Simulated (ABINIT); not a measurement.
Two runs on WO3 (Pm-3m).

It takes space group Pm-3m (No. 221, cubic). The conventional cell has a = 3.806 Å, b = 3.806 Å, c = 3.806 Å, α = 90.00°, β = 90.00°, γ = 90.00°. Nearest to W lie 6 O at 1.90 Å. Nearest to O lie 2 W at 1.90 Å. Farther neighbours and most contacts between anions are not listed.

```
W O
1.0
     3.80620    0.00000    0.00000
     0.00000    3.80620    0.00000
     0.00000    0.00000    3.80620
W O
1 3
Direct
  0.00000 0.00000 0.00000
  0.00000 0.00000 0.50000
  0.00000 0.50000 0.00000
  0.50000 0.00000 0.00000
```

The cell and positions are those that the Materials Project relaxed with its own functionals (PBE, PBE+U or r2SCAN), kept fixed. Spin-orbit coupling is left out unless a run names it.

The first (ABINIT, G0W0 on LDA, norm-conserving files, 4×4×4 mesh, 52 bands, screening to 106.1 eV, Godby-Needs plasmon pole) moved the gap on the mesh from 0.54 eV to 1.62 eV.

What gap does the second give (ABINIT, evGW on LDA, norm-conserving files, 4×4×4 mesh, 52 bands, screening to 106.1 eV, Godby-Needs plasmon pole, carried to self-consistency)?

2.17 eV, that is +0.55 eV from the first. Updating W too weakens the screening and widens the gap further.

The 4×4×4 mesh is coarse for this cell, which bears on the long-range parts of exchange and screening.

In the updated screening the q = 0 part is built from Kohn-Sham bands under a rigid shift, the other q from the quasiparticle levels.

Measured cost of this study's runs, whether or not they are used above (ABINIT, LDA, WO3, 4 atoms, cutoff 36 Ha), all on 8 MPI ranks of Arm Neoverse N1, shared host:

| run | k-mesh | bands | screening cutoff | frequencies | runs | wall time |
| --- | --- | --- | --- | --- | --- | --- |
| SCF | 6×6×6 | – | – | – | 1 | 21 s |
| states at fixed density | 4×4×4 | 56 | – | – | 1 | 20 s |
| screening | 4×4×4 | 52 | 3.9 Ha | plasmon pole | 1 | 18 s |
| G0W0 self-energy | 4×4×4 | 52 | 3.9 Ha | plasmon pole | 1 | 5.7 s |
| screening, one cycle | 4×4×4 | 52 | 3.9 Ha | plasmon pole | 6 | 7.3 to 15 s each |
| evGW self-energy, one cycle | 4×4×4 | 52 | 3.9 Ha | plasmon pole | 3 | 76 to 79 s each |

Each time is that of one step. Some steps read the files of earlier runs, which need not all be listed here.

[Paths, hosts, dates, memory and timing lines, banners, echoed tables and standing remarks are left out of the program output.]

[Logs are printed without paths, hosts, clocks, repeated set-up lines and the standing remarks that a program may print on its own settings, such as how far it seeks lower states.]

[Runs of the session that timed out or met a known fault of the program may be left out.]

[Hosts, paths, dates, database ids (printed as entryN), source tags and the programs' standing remarks are cut or masked in the printed files.]

[G0W0 gaps are taken among the corrected bands and points alone; a level outside them can change the order at an edge.]

[Where the unnamed code stands beside ABINIT at settings called matched, ABINIT's density can come from a denser mesh and the files from another edition; pairs whose starting gaps differed by over 0.03 eV were left out, so agreement reads better than it is.]
